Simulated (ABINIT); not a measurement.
## PbI2 (P-3m1): changed settings of a GW run in ABINIT

What do changed inputs do to GW on PbI2 (P-3m1)?

Calculated with ABINIT 10.8.3; LDA and many-body steps on it, plane waves.

### 1. The starting structure

The structure is trigonal, space group P-3m1 (No. 164). Conventional cell: a = 4.555 Å, b = 4.555 Å, c = 6.977 Å, α = 90.00°, β = 90.00°, γ = 120.00°. Nearest to Pb lie 6 I at 3.21 Å. Nearest to I lie 3 Pb at 3.21 Å. Farther neighbours and most contacts between anions are not listed.

The cell and positions come from the Crystallography Open Database and are kept as given unless a step says otherwise. Spin-orbit coupling is left out unless a step names it.

### 2. Screening, 3×3×1 mesh, 56 bands, screening to 87.1 eV

This step: ABINIT 10.8.3; RPA screening on LDA, plane waves, norm-conserving pseudopotentials.

The RPA dielectric matrix is built and inverted for each q.

Input file run.abi:

```
acell 3*1.0 Angstrom
rprim 
  4.554999999978 0.000000000005 0.000000000000
  -2.277499999993 3.944745714217 0.000000000000
  0.000000000000 0.000000000000 6.977000000000
ntypat 2
znucl 82 53
natom 3
typat 1 2 2
xred 
  0.000000000000 0.000000000000 0.000000000000
  0.333333333333 0.666666666667 0.265000000000
  0.666666666667 0.333333333333 0.735000000000
pp_dirpath "pseudos"
pseudos "Pb.upf, I.upf"
ecut 31
ngkpt 3 3 1
nshiftk 1
shiftk 0 0 0
kptopt 1
chksymbreak 0
istwfk *1
occopt 1
irdwfk 1
optdriver 3
nband 56
ecuteps 3.2
inclvkb 2
awtr 1
symchi 1
indata_prefix "in"
outdata_prefix "out"
tmpdata_prefix "tmp"
```

Launch:

```console
OMP_NUM_THREADS=1 mpirun -n 4 abinit run.abi > log
```

Log:

```text
.Version 10.8.3 of ABINIT. v10.8.2 released Aug 2026.

 Symmetries : space group P-3 m 1 (#164); Bravais hP (primitive hexag.)
[... echo of the input left out ...]
== DATASET  1 ==================================================================
-   mpi_nproc: 4, omp_nthreads: 1 (-1 if OMP is not activated)

--- !DatasetInfo
iteration_state: {dtset: 1, }
dimensions: {natom: 3, nkpt: 3, mband: 56, nsppol: 1, nspinor: 1, nspden: 1, mpw: 6979, }
cutoff_energies: {ecut:  31.0, pawecutdg:  -1.0, }
electrons: {nelect:   2.80000000E+01, charge:   0.00000000E+00, occopt:   1.00000000E+00, tsmear:   1.00000000E-02, }

 SCREENING: Calculation of the susceptibility and dielectric matrices

 Based on a program developped by R.W. Godby, V. Olevano, G. Onida, and L. Reining.
 Incorporated in ABINIT by V. Olevano, G.-M. Rignanese, and M. Torrent.
.Using double precision arithmetic ; gwpc =  8

[... cell and pseudopotentials left out ...]
--------------------------------------------------------------------------------

 ==== K-mesh for the wavefunctions ====
 Number of points in the irreducible wedge :     3
[... list of points left out ...]
 Together with 12 symmetry operations and time-reversal symmetry
 yields     9 points in the full Brillouin Zone.

 ==== Q-mesh for the screening function ====
 Number of points in the irreducible wedge :     3
[... list of points left out ...]
 Together with 12 symmetry operations and time-reversal symmetry
 yields     9 points in the full Brillouin Zone.

 setmesh: FFT mesh size selected  =    25x   25x   45
          total number of points  =        28125

 vcoul_init : cutoff-mode = AUXILIARY_FUNCTION
 q-points for optical limit:   1
     1)      0.000010    0.000020    0.000030

- screening: taking advantage of time-reversal symmetry
- Maximum band index for partially occupied states nbvw = 14
- Remaining bands to be divided among processors   nbcw = 42
- Number of bands treated by each node ~10

 Number of electrons calculated from density =   28.0000; Expected =   28.0000
 average of density, n =  0.033097
 r_s =    1.9322
 omega_plasma =   17.5488 [eV]

 calculating chi0 at frequencies [eV] :
  1    0.000000E+00    0.000000E+00
  2    0.000000E+00    1.754883E+01

--------------------------------------------------------------------------------
  q-point number  1        q = ( 0.000000, 0.000000, 0.000000) [r.l.u.]
--------------------------------------------------------------------------------
[... chi0 elements left out ...]
 For q-point:  0.000010 0.000020 0.000030
  dielectric constant =   6.6155
  dielectric constant without local fields =   8.2018

  Average fulfillment of the sum rule on Im[epsilon] for q-point    1 :     58.17  [%]
[... wings left out ...]
  q-point number  2        q = ( 0.333333, 0.000000, 0.000000) [r.l.u.]
--------------------------------------------------------------------------------
[... chi0 elements left out ...]
  Average fulfillment of the sum rule on Im[epsilon] for q-point    2 :     68.80  [%]

 [... 1 further q-points ...]
```

It took 4.7 s on 4 MPI ranks of Intel Xeon Platinum 8488C (Sapphire Rapids), shared host; peak memory 0.53 GiB.

This step gave:

* ε∞ with local fields, on this mesh, along the program's q direction: 6.615
* the same without local fields: 8.202
* plasma frequency: 17.55 eV
* plane waves in the screening matrix: 239

Local fields lower ε∞ by 19 %. On a Γ-centred mesh this coarse the value itself is usually too large, while a short band sum pulls it down.

### 3. Base

The self-energy is evaluated for the states that the input lists, and the levels follow from it, in one-shot runs by the linearised quasiparticle equation.

This step: G0W0 on LDA, plane waves, norm-conserving pseudopotentials.

Edit run.abi of step 2 so:

```diff
@@ -24,8 +24,17 @@
 irdwfk 1
-optdriver 3
+optdriver 4
 nband 56
+gwcalctyp 0
+ecutsigx 31
+symsigma 1
+nkptgw 2
+kptgw 
+  0.3333333333 0.0000000000 0.0000000000
+  0.0000000000 0.0000000000 0.0000000000
+bdgw 
+  13 16
+  12 17
 ecuteps 3.2
-inclvkb 2
-awtr 1
-symchi 1
+irdscr 1
+ppmodel 1
 indata_prefix "in"
```

Log:

```text
.Version 10.8.3 of ABINIT. v10.8.2 released Aug 2026.

 Symmetries : space group P-3 m 1 (#164); Bravais hP (primitive hexag.)
[... echo of the input left out ...]
== DATASET  1 ==================================================================
-   mpi_nproc: 4, omp_nthreads: 1 (-1 if OMP is not activated)

--- !DatasetInfo
iteration_state: {dtset: 1, }
dimensions: {natom: 3, nkpt: 3, mband: 56, nsppol: 1, nspinor: 1, nspden: 1, mpw: 6979, }
cutoff_energies: {ecut:  31.0, pawecutdg:  -1.0, }
electrons: {nelect:   2.80000000E+01, charge:   0.00000000E+00, occopt:   1.00000000E+00, tsmear:   1.00000000E-02, }

 SIGMA: Calculation of the GW corrections

 Based on a program developped by R.W. Godby, V. Olevano, G. Onida, and L. Reining.
 Incorporated in ABINIT by V. Olevano, G.-M. Rignanese, and M. Torrent.
.Using double precision arithmetic ; gwpc =  8

[... cell and pseudopotentials left out ...]
--------------------------------------------------------------------------------

 ==== K-mesh for the wavefunctions ====
 Number of points in the irreducible wedge :     3
[... list of points left out ...]
 Together with 12 symmetry operations and time-reversal symmetry
 yields     9 points in the full Brillouin Zone.

 ==== Q-mesh for screening function ====
 Number of points in the irreducible wedge :     3
[... list of points left out ...]
 Together with 12 symmetry operations and time-reversal symmetry
 yields     9 points in the full Brillouin Zone.

 vcoul_init : cutoff-mode = AUXILIARY_FUNCTION
 q-points for optical limit:   1
     1)      0.000010    0.000020    0.000030
 setmesh: FFT mesh size selected  =    40x   40x   72
          total number of points  =       115200

 Number of electrons calculated from density =   28.0000; Expected =   28.0000
 average of density, n =  0.033097
 r_s =    1.9322
 omega_plasma =   17.5488 [eV]

 === KS Band Gaps ===
  >>>> For spin  1
   Minimum direct gap =   3.0034 [eV], located at k-point      :   0.0000  0.0000  0.0000
   Fundamental gap    =   2.6318 [eV], Top of valence bands at :   0.3333  0.0000  0.0000
                                       Bottom of conduction at :   0.0000  0.0000  0.0000
 SIGMA fundamental parameters:
 PLASMON POLE MODEL  1
 number of plane-waves for SigmaX                 6957
 number of plane-waves for SigmaC and W            239
 number of plane-waves for wavefunctions          6957
 number of bands                                    56
 number of independent spin polarizations            1
 number of spinorial components                      1
 number of k-points in IBZ                           3
 number of q-points in IBZ                           3
 number of symmetry operations                      12
 number of k-points in BZ                            9
 number of q-points in BZ                            9
 number of frequencies for dSigma/dE                 9
 frequency step for dSigma/dE [eV]                0.25
 number of omega for Sigma on real axis              0
 max omega for Sigma on real axis  [eV]           0.00
 zcut for avoiding poles [eV]                     0.10

 EPSILON^-1 parameters (SCR file):
 dimension of the eps^-1 matrix on file            239
 dimension of the eps^-1 matrix used               239
 number of plane-waves for wavefunctions          6957
 number of bands                                    56
 number of q-points in IBZ                           3
 number of frequencies                               2
 number of real frequencies                          1
 number of imag frequencies                          1

 matrix elements of self-energy operator (all in [eV])

 Perturbative Calculation

--- !SelfEnergy_ee
iteration_state: {dtset: 1, }
kpoint     : [   0.333,    0.000,    0.000, ]
spin       : 1
KS_gap     :    3.047
QP_gap     :    3.811
Delta_QP_KS:    0.764
data: !SigmaeeData |
     Band     E0 <VxcDFT>   SigX SigC(E0)      Z dSigC/dE  Sig(E)    E-E0       E
       13   0.405 -11.343 -13.970   2.550   0.774  -0.292 -11.403  -0.059   0.345
       14   0.800 -11.514 -13.733   2.181   0.781  -0.280 -11.543  -0.029   0.771
       15   3.847  -9.636  -6.146  -2.574   0.803  -0.246  -8.901   0.736   4.582
       16   4.718 -10.517  -7.142  -2.411   0.800  -0.250  -9.745   0.772   5.489

--- !SelfEnergy_ee
iteration_state: {dtset: 1, }
kpoint     : [   0.000,    0.000,    0.000, ]
spin       : 1
KS_gap     :    3.003
QP_gap     :    3.791
Delta_QP_KS:    0.787
data: !SigmaeeData |
     Band     E0 <VxcDFT>   SigX SigC(E0)      Z dSigC/dE  Sig(E)    E-E0       E
       12   0.215 -11.240 -13.879   2.539   0.774  -0.292 -11.317  -0.078   0.137
       13   0.215 -11.240 -13.879   2.539   0.774  -0.292 -11.317  -0.078   0.137
       14   0.428 -11.334 -14.068   2.620   0.774  -0.292 -11.422  -0.088   0.340
       15   3.432  -9.427  -5.999  -2.557   0.804  -0.244  -8.727   0.700   4.131
       16   4.388 -10.495  -7.197  -2.379   0.801  -0.248  -9.759   0.737   5.125
       17   4.388 -10.495  -7.197  -2.379   0.801  -0.248  -9.759   0.737   5.125

== END DATASET(S) ==============================================================
================================================================================

 -outvars: echo values of variables after computation  --------
           etotal      0.0000000000E+00
            nband          56
             nkpt           3
          spgroup         164
 [... the other variables as echoed above ...]

 Calculation completed.
```

Run time: 4.3 s. Hardware: 4 MPI ranks; peak memory 0.49 GiB; 16 s of CPU time.

This step gave:

```
G0W0 gap on the points computed              : 3.360 eV
starting gap on the mesh                     : 2.632 eV
k of the valence top                         : 0.3333, 0, 0
k of the conduction bottom                   : 0, 0, 0
Z at the valence top                         : 0.781
Z at the conduction bottom                   : 0.804
least direct G0W0 gap on the computed points : 3.791 eV
```

The gap on the mesh goes from 2.63 eV to 3.36 eV, a correction of +0.73 eV.

### 4. No symmetry in the self-energy

Edit run.abi of step 3 so:

```diff
@@ -28,3 +28,3 @@
 ecutsigx 31
-symsigma 1
+symsigma 0
 nkptgw 2
```

Log:

```text
.Version 10.8.3 of ABINIT. v10.8.2 released Aug 2026.

 Symmetries : space group P-3 m 1 (#164); Bravais hP (primitive hexag.)
[... echo of the input left out ...]
== DATASET  1 ==================================================================
-   mpi_nproc: 4, omp_nthreads: 1 (-1 if OMP is not activated)

--- !DatasetInfo
iteration_state: {dtset: 1, }
dimensions: {natom: 3, nkpt: 3, mband: 56, nsppol: 1, nspinor: 1, nspden: 1, mpw: 6979, }
cutoff_energies: {ecut:  31.0, pawecutdg:  -1.0, }
electrons: {nelect:   2.80000000E+01, charge:   0.00000000E+00, occopt:   1.00000000E+00, tsmear:   1.00000000E-02, }

 SIGMA: Calculation of the GW corrections

 Based on a program developped by R.W. Godby, V. Olevano, G. Onida, and L. Reining.
 Incorporated in ABINIT by V. Olevano, G.-M. Rignanese, and M. Torrent.
.Using double precision arithmetic ; gwpc =  8

[... cell and pseudopotentials left out ...]
--------------------------------------------------------------------------------

 ==== K-mesh for the wavefunctions ====
 Number of points in the irreducible wedge :     3
[... list of points left out ...]
 Together with 12 symmetry operations and time-reversal symmetry
 yields     9 points in the full Brillouin Zone.

 ==== Q-mesh for screening function ====
 Number of points in the irreducible wedge :     3
[... list of points left out ...]
 Together with 12 symmetry operations and time-reversal symmetry
 yields     9 points in the full Brillouin Zone.

 vcoul_init : cutoff-mode = AUXILIARY_FUNCTION
 q-points for optical limit:   1
     1)      0.000010    0.000020    0.000030
 setmesh: FFT mesh size selected  =    40x   40x   72
          total number of points  =       115200

 Number of electrons calculated from density =   28.0000; Expected =   28.0000
[...]
number of omega for Sigma on real axis              0
 max omega for Sigma on real axis  [eV]           0.00
 zcut for avoiding poles [eV]                     0.10

 EPSILON^-1 parameters (SCR file):
 dimension of the eps^-1 matrix on file            239
 dimension of the eps^-1 matrix used               239
 number of plane-waves for wavefunctions          6957
 number of bands                                    56
 number of q-points in IBZ                           3
 number of frequencies                               2
 number of real frequencies                          1
 number of imag frequencies                          1

 matrix elements of self-energy operator (all in [eV])

 Perturbative Calculation

--- !SelfEnergy_ee
iteration_state: {dtset: 1, }
kpoint     : [   0.333,    0.000,    0.000, ]
spin       : 1
KS_gap     :    3.047
QP_gap     :    3.811
Delta_QP_KS:    0.764
data: !SigmaeeData |
     Band     E0 <VxcDFT>   SigX SigC(E0)      Z dSigC/dE  Sig(E)    E-E0       E
       13   0.405 -11.343 -13.970   2.550   0.774  -0.292 -11.403  -0.059   0.345
       14   0.800 -11.514 -13.733   2.181   0.781  -0.280 -11.543  -0.029   0.771
       15   3.847  -9.636  -6.146  -2.574   0.803  -0.246  -8.901   0.736   4.582
[...]
--- !SelfEnergy_ee
iteration_state: {dtset: 1, }
kpoint     : [   0.000,    0.000,    0.000, ]
spin       : 1
KS_gap     :    3.003
QP_gap     :    3.791
Delta_QP_KS:    0.787
data: !SigmaeeData |
     Band     E0 <VxcDFT>   SigX SigC(E0)      Z dSigC/dE  Sig(E)    E-E0       E
[...]
16   4.388 -10.495  -7.197  -2.379   0.801  -0.248  -9.759   0.736   5.125
       17   4.388 -10.495  -7.197  -2.378   0.801  -0.248  -9.758   0.737   5.125

== END DATASET(S) ==============================================================
================================================================================

 -outvars: echo values of variables after computation  --------
           etotal      0.0000000000E+00
            nband          56
             nkpt           3
          spgroup         164
 [... the other variables as echoed above ...]

 Calculation completed.
```

The job ended after 6.2 s (4 MPI ranks; peak memory 0.63 GiB).

Numbers from this step:

```
G0W0 gap on the points computed              : 3.360 eV
starting gap on the mesh                     : 2.632 eV
k of the valence top                         : 0.3333, 0, 0
k of the conduction bottom                   : 0, 0, 0
Z at the valence top                         : 0.781
Z at the conduction bottom                   : 0.804
least direct G0W0 gap on the computed points : 3.791 eV
```

Against G0W0 in ABINIT (3×3×1 mesh, 56 bands, screening to 87.1 eV, Godby-Needs plasmon pole), the gap moves by +0.000 eV.

### 5. Exchange cutoff

Edit run.abi of step 4 so:

```diff
@@ -27,4 +27,4 @@
 gwcalctyp 0
-ecutsigx 31
-symsigma 0
+ecutsigx 62
+symsigma 1
 nkptgw 2
```

Log:

```text
.Version 10.8.3 of ABINIT. v10.8.2 released Aug 2026.

 Symmetries : space group P-3 m 1 (#164); Bravais hP (primitive hexag.)
[... echo of the input left out ...]
== DATASET  1 ==================================================================
-   mpi_nproc: 4, omp_nthreads: 1 (-1 if OMP is not activated)

--- !DatasetInfo
iteration_state: {dtset: 1, }
dimensions: {natom: 3, nkpt: 3, mband: 56, nsppol: 1, nspinor: 1, nspden: 1, mpw: 6979, }
cutoff_energies: {ecut:  31.0, pawecutdg:  -1.0, }
electrons: {nelect:   2.80000000E+01, charge:   0.00000000E+00, occopt:   1.00000000E+00, tsmear:   1.00000000E-02, }

 SIGMA: Calculation of the GW corrections

 Based on a program developped by R.W. Godby, V. Olevano, G. Onida, and L. Reining.
 Incorporated in ABINIT by V. Olevano, G.-M. Rignanese, and M. Torrent.
.Using double precision arithmetic ; gwpc =  8

[... cell and pseudopotentials left out ...]
--------------------------------------------------------------------------------

 ==== K-mesh for the wavefunctions ====
 Number of points in the irreducible wedge :     3
[... list of points left out ...]
 Together with 12 symmetry operations and time-reversal symmetry
 yields     9 points in the full Brillouin Zone.

 ==== Q-mesh for screening function ====
 Number of points in the irreducible wedge :     3
[... list of points left out ...]
 Together with 12 symmetry operations and time-reversal symmetry
 yields     9 points in the full Brillouin Zone.

 vcoul_init : cutoff-mode = AUXILIARY_FUNCTION
 q-points for optical limit:   1
     1)      0.000010    0.000020    0.000030
 setmesh: FFT mesh size selected  =    45x   45x   80
          total number of points  =       162000

 Number of electrons calculated from density =   28.0000; Expected =   28.0000
[...]
number of omega for Sigma on real axis              0
 max omega for Sigma on real axis  [eV]           0.00
 zcut for avoiding poles [eV]                     0.10

 EPSILON^-1 parameters (SCR file):
 dimension of the eps^-1 matrix on file            239
 dimension of the eps^-1 matrix used               239
 number of plane-waves for wavefunctions          6957
 number of bands                                    56
 number of q-points in IBZ                           3
 number of frequencies                               2
 number of real frequencies                          1
 number of imag frequencies                          1

 matrix elements of self-energy operator (all in [eV])

 Perturbative Calculation

--- !SelfEnergy_ee
iteration_state: {dtset: 1, }
kpoint     : [   0.333,    0.000,    0.000, ]
spin       : 1
KS_gap     :    3.047
QP_gap     :    3.811
Delta_QP_KS:    0.764
data: !SigmaeeData |
     Band     E0 <VxcDFT>   SigX SigC(E0)      Z dSigC/dE  Sig(E)    E-E0       E
       13   0.405 -11.343 -13.970   2.550   0.774  -0.292 -11.403  -0.059   0.345
       14   0.800 -11.514 -13.733   2.181   0.781  -0.280 -11.543  -0.029   0.771
       15   3.847  -9.636  -6.146  -2.574   0.803  -0.246  -8.901   0.736   4.582
[...]
--- !SelfEnergy_ee
iteration_state: {dtset: 1, }
kpoint     : [   0.000,    0.000,    0.000, ]
spin       : 1
KS_gap     :    3.003
QP_gap     :    3.791
Delta_QP_KS:    0.787
data: !SigmaeeData |
     Band     E0 <VxcDFT>   SigX SigC(E0)      Z dSigC/dE  Sig(E)    E-E0       E
[...]
16   4.388 -10.495  -7.197  -2.379   0.801  -0.248  -9.759   0.737   5.125
       17   4.388 -10.495  -7.197  -2.379   0.801  -0.248  -9.759   0.737   5.125

== END DATASET(S) ==============================================================
================================================================================

 -outvars: echo values of variables after computation  --------
           etotal      0.0000000000E+00
            nband          56
             nkpt           3
          spgroup         164
 [... the other variables as echoed above ...]

 Calculation completed.
```

Run time: 4.5 s. Hardware: 4 MPI ranks; peak memory 0.54 GiB.

Numbers from this step:

- G0W0 gap on the points computed: 3.360 eV
- starting gap on the mesh: 2.632 eV
- k of the valence top: 0.3333, 0, 0
- k of the conduction bottom: 0, 0, 0
- Z at the valence top: 0.781
- Z at the conduction bottom: 0.804
- least direct G0W0 gap on the computed points: 3.791 eV

[end of part 1 of 2]

[Paths, hosts, dates, memory and timing lines, banners, echoed tables and standing remarks are left out of the program output.]

[Logs are printed without paths, hosts, clocks, repeated set-up lines and the standing remarks that a program may print on its own settings, such as how far it seeks lower states.]

[Runs of the session that timed out or met a known fault of the program may be left out.]

[Hosts, paths, dates, database ids (printed as entryN), source tags and the programs' standing remarks are cut or masked in the printed files.]

[G0W0 gaps are taken among the corrected bands and points alone; a level outside them can change the order at an edge.]

[Where the unnamed code stands beside ABINIT at settings called matched, ABINIT's density can come from a denser mesh and the files from another edition; pairs whose starting gaps differed by over 0.03 eV were left out, so agreement reads better than it is.]
